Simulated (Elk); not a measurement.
## Does SrCoO3 carry moments in Elk?

Wanted: the moments of SrCoO3 and the energy gained by spin polarisation.

Program: Elk 11.2.3 (patched build). Level of theory: PBE; all-electron APW+lo, Dirac cores, scalar-relativistic bands. Results are calculated unless marked as measured.

**1. Starting point**

Symmetry: Pm-3m, No. 221, cubic system. Conventional cell: a = 3.829 Å, b = 3.829 Å, c = 3.829 Å, α = 90.00°, β = 90.00°, γ = 90.00°. Sr has 12 O at 2.71 Å nearest. Nearest to Co lie 6 O at 1.91 Å. O has 2 Co at 1.91 Å and 4 Sr at 2.71 Å nearest. Farther neighbours and most contacts between anions are not listed.

As a file:

```cif
data_structure
_symmetry_space_group_name_H-M 'Pm-3m'
_symmetry_Int_Tables_number 221
_cell_length_a 3.8289
_cell_length_b 3.8289
_cell_length_c 3.8289
_cell_angle_alpha 90.000
_cell_angle_beta 90.000
_cell_angle_gamma 90.000
_cell_volume 56.13
loop_
_atom_site_label
_atom_site_type_symbol
_atom_site_symmetry_multiplicity
_atom_site_Wyckoff_symbol
_atom_site_fract_x
_atom_site_fract_y
_atom_site_fract_z
_atom_site_occupancy
Sr1 Sr 1 a 0.00000 0.00000 0.00000 1
Co1 Co 1 b 0.50000 0.50000 0.50000 1
O1 O 3 c 0.50000 0.50000 0.00000 1
```

**2. Start 1: ferro +**

Parallel moments need no larger cell; this start tests for a ferromagnetic state only.

The last three numbers of an atom's line are a seed field in its sphere. It points against the wanted moment and shrinks by the factor reducebf each loop.

The input, elk.in:

```
tasks
  0
  33
  73

xctype
  20

rgkmax
  7.0

nempty
  14

swidth
  0.005

reducebf
  0.6

epsengy
  1e-05

maxscl
  100

lmaxi
  3

spinpol
  .true.

sppath
  './'

avec
  7.23557235858 0.00000000000 0.00000000000
  0.00000000000 7.23557235858 0.00000000000
  0.00000000000 0.00000000000 7.23557235858

atoms
  3
  'Sr.in'
  1
  0.0000000000 0.0000000000 0.0000000000   0.000000 0.000000 0.000000
  'Co.in'
  1
  0.5000000000 0.5000000000 0.5000000000   0.000000 0.000000 -0.225000
  'O.in'
  3
  0.5000000000 0.5000000000 0.0000000000   0.000000 0.000000 0.000000
  0.0000000000 0.5000000000 0.5000000000   0.000000 0.000000 0.000000
  0.5000000000 0.0000000000 0.5000000000   0.000000 0.000000 0.000000

ngridk
  6 6 6

plot3d
  0 0 0
  1 0 0
  0 1 0
  0 0 1
  20 20 20
```

Command:

```console
$ OMP_NUM_THREADS=2 elk
```

Numbers of over 12 decimals in the logs are rounded to 6 here.

Log:

```text
Warning(gndstate): core states of species 2 leak from the muffin-tin :   0.2819423021E-02

--- INFO.OUT ---
┌─────────────────────────┐
│ Elk code version 11.2.3 │
└─────────────────────────┘

All units are atomic (Hartree, Bohr, etc.)

┌─────────────────────────────────────────────────┐
│ Ground-state run starting from atomic densities │
└─────────────────────────────────────────────────┘

Lattice vectors :
   7.235572359       0.000000000       0.000000000
   0.000000000       7.235572359       0.000000000
   0.000000000       0.000000000       7.235572359

Reciprocal lattice vectors :
  0.8683743311       0.000000000       0.000000000
   0.000000000      0.8683743311       0.000000000
   0.000000000       0.000000000      0.8683743311

Unit cell volume      :    378.8075907
Brillouin zone volume :   0.6548184871

Muffin-tin inner radius fraction :   0.1000000000E-01

Nuclei treated as point charges

Species : 1 (Sr)
 parameters loaded from : Sr.in
 name : strontium
 nuclear charge    :   -38.00000000
 electronic charge :    38.00000000
 atomic mass :    159721.4892
 muffin-tin radius :    2.600000000
 number of radial points in muffin-tin :   1193
 inner part over the whole radius :   0.9909106339E-02
 number on inner part of muffin-tin    :    847
 approximate nuclear radius :   0.8067967193E-04
 number of mesh points to nuclear radius :    415
 atomic positions (lattice), magnetic fields (Cartesian) :
  1 :   0.00000000  0.00000000  0.00000000    0.00000000  0.00000000  0.00000000

Species : 2 (Co)
 parameters loaded from : Co.in
 name : cobalt
 nuclear charge    :   -27.00000000
 electronic charge :    27.00000000
 atomic mass :    107428.6517
 muffin-tin radius :    2.038734960
 number of radial points in muffin-tin :    993
 inner part over the whole radius :   0.9854652721E-02
 number on inner part of muffin-tin    :    697
 approximate nuclear radius :   0.7243775530E-04
 number of mesh points to nuclear radius :    337
 atomic positions (lattice), magnetic fields (Cartesian) :
  1 :   0.50000000  0.50000000  0.50000000    0.00000000  0.00000000 -0.22500000

Species : 3 (O)
 parameters loaded from : O.in
 name : oxygen
 nuclear charge    :   -8.000000000
 electronic charge :    8.000000000
 atomic mass :    29165.12205
 muffin-tin radius :    1.529051220
 number of radial points in muffin-tin :    593
 inner part over the whole radius :   0.9975401988E-02
 number on inner part of muffin-tin    :    406
 approximate nuclear radius :   0.5115538663E-04
 number of mesh points to nuclear radius :    175
 atomic positions (lattice), magnetic fields (Cartesian) :
  1 :   0.50000000  0.50000000  0.00000000    0.00000000  0.00000000  0.00000000
  2 :   0.00000000  0.50000000  0.50000000    0.00000000  0.00000000  0.00000000
  3 :   0.50000000  0.00000000  0.50000000    0.00000000  0.00000000  0.00000000

Total number of atoms per unit cell :    5
Total muffin-tin volume :    154.0412284
 ratio of muffin-tin to unit cell volume :   0.4066476813

Spin treatment :
 spin-polarised
 global magnetic field (Cartesian) :    0.000000000       0.000000000       0.000000000
 collinear magnetisation in z-direction

Number of Bravais lattice symmetries :   48
Number of crystal symmetries         :   48
Crystal has inversion symmetry
Real symmetric eigensolver will be used

k-point grid :      6     6     6
k-point offset :    0.000000000       0.000000000       0.000000000
k-point set is reduced with full crystal symmetry group
Total number of k-points :       20

Muffin-tin radius times maximum |G+k| :    7.000000000
 using average radius
Maximum |G+k| for APW functions       :    3.793672506
Maximum (1/2)|G+k|²                   :    7.195975543
Maximum |G| for potential and density :    12.00000000
Constant for pseudocharge density :    8
 order of it for each species :   15  15  15
 order of it for pair densities of each species (exact exchange by exxq0 0: 15) :   15  12   5
Radial integration step length :    1

G-vector grid sizes :     28    28    28
Number of G-vectors :    11067

Maximum angular momentum used for
 APW functions            :    8
 outer part of muffin-tin :    6
 inner part of muffin-tin :    3

Total nuclear charge    :   -89.00000000
Total core charge       :    46.00000000
Total valence charge    :    43.00000000
Total excess charge     :    0.000000000
Total electronic charge :    89.00000000

Effective Wigner radius, rₛ :    1.005340903

Number of empty states         :     70
Total number of valence states :    184
Total number of core states    :     46

Third-order local-orbitals added for an l without core states : T
Total number of local-orbitals :     54

Exchange-correlation functional :     20     0     0
 Perdew-Burke-Ernzerhof, Phys. Rev. Lett. 77, 3865 (1996)
 gradient requirement :    1
 generalised gradient approximation (GGA)

Smearing type :    3
 Fermi-Dirac
Smearing width :   0.5000000000E-02
Effective electronic temperature (K) :    1578.875124

Mixing type :    3
 Broyden mixing, J. Phys. A: Math. Gen. 17, L317 (1984)

Kohn-Sham potential initialised from atomic data

┌──────────────────────────────┐
│ Self-consistent loop started │
└──────────────────────────────┘

┌─────────────────┐
│ Loop number : 1 │
└─────────────────┘

Energies :
 Fermi                       :     0.160040
 sum of occupied eigenvalues :     -2795.3632672124
 electron kinetic            :      4908.2953608315
 core electron kinetic       :      4682.9876646782
 Coulomb                     :     -9517.5126237639
 Coulomb potential           :     -7463.4924536998
 nuclear-nuclear             :     -674.88244630185
 electron-nuclear            :     -10237.846699098
 Hartree                     :      1395.2165216361
 Madelung                    :     -5785.7663969140
 xc potential                :     -239.98621899924
 xc effective B-field        :    -0.220666
 external B-field            :      0.000000
 exchange                    :     -186.40332727977
 correlation                 :     -3.969886
 electron entropic           :    -0.48260414427672E-02
 total energy                :     -4799.5953021474
 (external B-field energy excluded from total)

Density of states at Fermi energy :    55.85842686
 (states/Hartree/unit cell)

Estimated indirect band gap :   0.3308228796E-02
 from k-point 13 to k-point 7
Estimated direct band gap   :   0.1005535108E-01
 at k-point 13

Charges :
 core                        :    46.00000000
 valence                     :    43.00000000
 interstitial                :    6.913660022
 muffin-tins (core leakage)
  species : 1 (Sr)
   atom 1                    :    35.93094435     (  0.2921525679E-04)
  species : 2 (Co)
[...]
species : 3 (O)
   atom 1                    :   0.7154716991E-01
   atom 2                    :   0.7154716991E-01
   atom 3                    :   0.7154716991E-01
 total in muffin-tins        :    3.390791944
 total moment                :    3.531273778

┌─────────────────┐
│ Loop number : 2 │
└─────────────────┘

Energies :
 Fermi                       :     0.156021
 sum of occupied eigenvalues :     -2795.4163446206
 electron kinetic            :      4906.6997612458
 core electron kinetic       :      4681.8003093965
 Coulomb                     :     -9517.8549117132
 Coulomb potential           :     -7463.1734744378
 nuclear-nuclear             :     -674.88244630185
 electron-nuclear            :     -10238.847711856
 Hartree                     :      1395.8752464448
 Madelung                    :     -5786.2681744943
 xc potential                :     -238.76958615240
 xc effective B-field        :    -0.217877
 external B-field            :      0.000000
 exchange                    :     -186.41340577935
 correlation                 :     -3.970898
 electron entropic           :    -0.48358491339144E-02
 total energy                :     -4801.5442900022
 (external B-field energy excluded from total)

Density of states at Fermi energy :    55.99213017
 (states/Hartree/unit cell)

Estimated indirect band gap :   0.4174240261E-02
 from k-point 13 to k-point 7
Estimated direct band gap   :   0.1104991497E-01
 at k-point 13

Charges :
 core                        :    46.00000000
 valence                     :    43.00000000
 interstitial                :    6.922305241
 muffin-tins (core leakage)
  species : 1 (Sr)
   atom 1                    :    35.93365589     (  0.2919901343E-04)
  species : 2 (Co)
   atom 1                    :    23.97820622     (  0.3035427749E-02)
  species : 3 (O)
   atom 1                    :    7.388610881     ( -0.9321192262E-08)
   atom 2                    :    7.388610881     ( -0.9321192262E-08)
   atom 3                    :    7.388610881     ( -0.9321192262E-08)
 total in muffin-tins        :    82.07769476
 total calculated charge     :    88.99648256
 total charge                :    89.00000000
 error                       :   0.3517443920E-02

Moments :
 interstitial                :   0.1383498713
 muffin-tins
  species : 1 (Sr)
   atom 1                    :   0.5150914225E-02
  species : 2 (Co)
   atom 1                    :    3.150470407
  species : 3 (O)
   atom 1                    :   0.7347763787E-01
   atom 2                    :   0.7347763787E-01
   atom 3                    :   0.7347763787E-01
 total in muffin-tins        :    3.376054235
 total moment                :    3.514404106

RMS change in Kohn-Sham potential (target) :    2.841530294     (  0.1000000000E-05)
Absolute change in total energy (target)   :    1.948987855     (  0.1000000000E-04)

[... loops 3 to 21 left out ...]

┌──────────────────┐
│ Loop number : 22 │
└──────────────────┘

Energies :
 Fermi                       :     0.245755
 sum of occupied eigenvalues :     -2784.8828698899
 electron kinetic            :      4914.7425311516
 core electron kinetic       :      4682.4732402596
 Coulomb                     :     -9523.3482984268
 Coulomb potential           :     -7452.0351041254
 nuclear-nuclear             :     -674.88244630185
 electron-nuclear            :     -10260.812645314
 Hartree                     :      1412.3467931887
 Madelung                    :     -5797.3307463641
 xc potential                :     -247.51814143083
 xc effective B-field        :    -0.72153497960830E-01
 external B-field            :      0.000000
 exchange                    :     -186.55582490666
 correlation                 :     -4.001684
 electron entropic           :    -0.84846659161354E-02
 total energy                :     -4799.1717603888
 (external B-field energy excluded from total)

Density of states at Fermi energy :    105.6455841
 (states/Hartree/unit cell)

Estimated indirect band gap :   0.8220243527E-03
 from k-point 11 to k-point 5
Estimated direct band gap   :   0.4583367560E-02
 at k-point 12

Charges :
 core                        :    46.00000000
 valence                     :    43.00000000
 interstitial                :    7.084072456
 muffin-tins (core leakage)
  species : 1 (Sr)
   atom 1                    :    36.02435631     (  0.2837266942E-04)
  species : 2 (Co)
   atom 1                    :    25.20624384     (  0.2819423999E-02)
  species : 3 (O)
   atom 1                    :    6.895109131     ( -0.3748981570E-08)
   atom 2                    :    6.895109131     ( -0.3748981570E-08)
   atom 3                    :    6.895109131     ( -0.3748981570E-08)
 total in muffin-tins        :    81.91592754
 total calculated charge     :    88.99684963
 total charge                :    89.00000000
 error                       :   0.3150372694E-02

Moments :
 interstitial                :   0.1204329800
 muffin-tins
  species : 1 (Sr)
   atom 1                    :   0.1241528046E-01
  species : 2 (Co)
   atom 1                    :    1.762052890
  species : 3 (O)
   atom 1                    :   0.1531935948
   atom 2                    :   0.1531935948
   atom 3                    :   0.1531935948
 total in muffin-tins        :    2.234048955
 total moment                :    2.354481935

RMS change in Kohn-Sham potential (target) :   0.2949788628E-06 (  0.1000000000E-05)
Absolute change in total energy (target)   :   0.2306690476E-05 (  0.1000000000E-04)

Convergence targets achieved

┌──────────────────┐
│ Loop number : 23 │
└──────────────────┘

Energies :
 Fermi                       :     0.245755
 sum of occupied eigenvalues :     -2784.8828820471
 electron kinetic            :      4914.7425223274
 core electron kinetic       :      4682.4732339357
 Coulomb                     :     -9523.3483026577
 Coulomb potential           :     -7452.0351104535
 nuclear-nuclear             :     -674.88244630185
 electron-nuclear            :     -10260.812646741
 Hartree                     :      1412.3467903852
 Madelung                    :     -5797.3307474309
 xc potential                :     -247.51813759272
 xc effective B-field        :    -0.72156622223539E-01
 external B-field            :      0.000000
 exchange                    :     -186.55582665773
 correlation                 :     -4.001683
 electron entropic           :    -0.84846290950923E-02
 total energy                :     -4799.1717750198
 (external B-field energy excluded from total)

Density of states at Fermi energy :    105.6448886
 (states/Hartree/unit cell)

Estimated indirect band gap :   0.8220453705E-03
 from k-point 11 to k-point 5
Estimated direct band gap   :   0.4584443693E-02
 at k-point 12

Charges :
 core                        :    46.00000000
 valence                     :    43.00000000
 interstitial                :    7.084073157
 muffin-tins (core leakage)
  species : 1 (Sr)
   atom 1                    :    36.02435636     (  0.2837266916E-04)
  species : 2 (Co)
   atom 1                    :    25.20624234     (  0.2819423021E-02)
  species : 3 (O)
   atom 1                    :    6.895109383     ( -0.3749227151E-08)
   atom 2                    :    6.895109383     ( -0.3749227151E-08)
   atom 3                    :    6.895109383     ( -0.3749227151E-08)
 total in muffin-tins        :    81.91592684
 total calculated charge     :    88.99684963
 total charge                :    89.00000000
 error                       :   0.3150372078E-02

Moments :
 interstitial                :   0.1204344795
 muffin-tins
  species : 1 (Sr)
   atom 1                    :   0.1241554598E-01
  species : 2 (Co)
   atom 1                    :    1.762094338
  species : 3 (O)
   atom 1                    :   0.1531937043
   atom 2                    :   0.1531937043
   atom 3                    :   0.1531937043
 total in muffin-tins        :    2.234090997
 total moment                :    2.354525476

┌──────────────────────────────┐
│ Self-consistent loop stopped │
└──────────────────────────────┘

Warning : core states of species 2 leak from the muffin-tin :   0.2819423021E-02

Wrote STATE.OUT
```

Elapsed: 4.3 min, on 2 threads of Arm Neoverse V2, shared host; peak memory 0.25 GiB.

Spin moment in the muffin-tin sphere by atom:

| atom | spin moment in the muffin-tin sphere (μB) |
| --- | --- |
| Sr1 | 0.01 |
| Co2 | 1.76 |
| O3 | 0.15 |
| O4 | 0.15 |
| O5 | 0.15 |

Numbers from this step:

- density of states at the Fermi level: 3.882 states/eV/cell
- moment between the spheres: 0.1204 μB
- magnetization: 2.355 μB
- final state: ferromagnetic

After 23 cycles the largest moment stands at 1.76 μB.

[end of part 1 of 2]

[Logs and program files are shortened in this print: banners, set-up blocks, solver, clock and traceback lines can be left out without a mark of their own.]

[Logs are printed without paths, hosts, clocks, repeated set-up lines and the standing remarks that a program may print on its own settings, such as how far it seeks lower states.]

[Hosts, paths, dates, database ids (printed as entryN), source tags and the programs' standing remarks are cut or masked in the printed files.]

[Where a cell is said to come from a database of computed structures, the database is the Materials Project.]
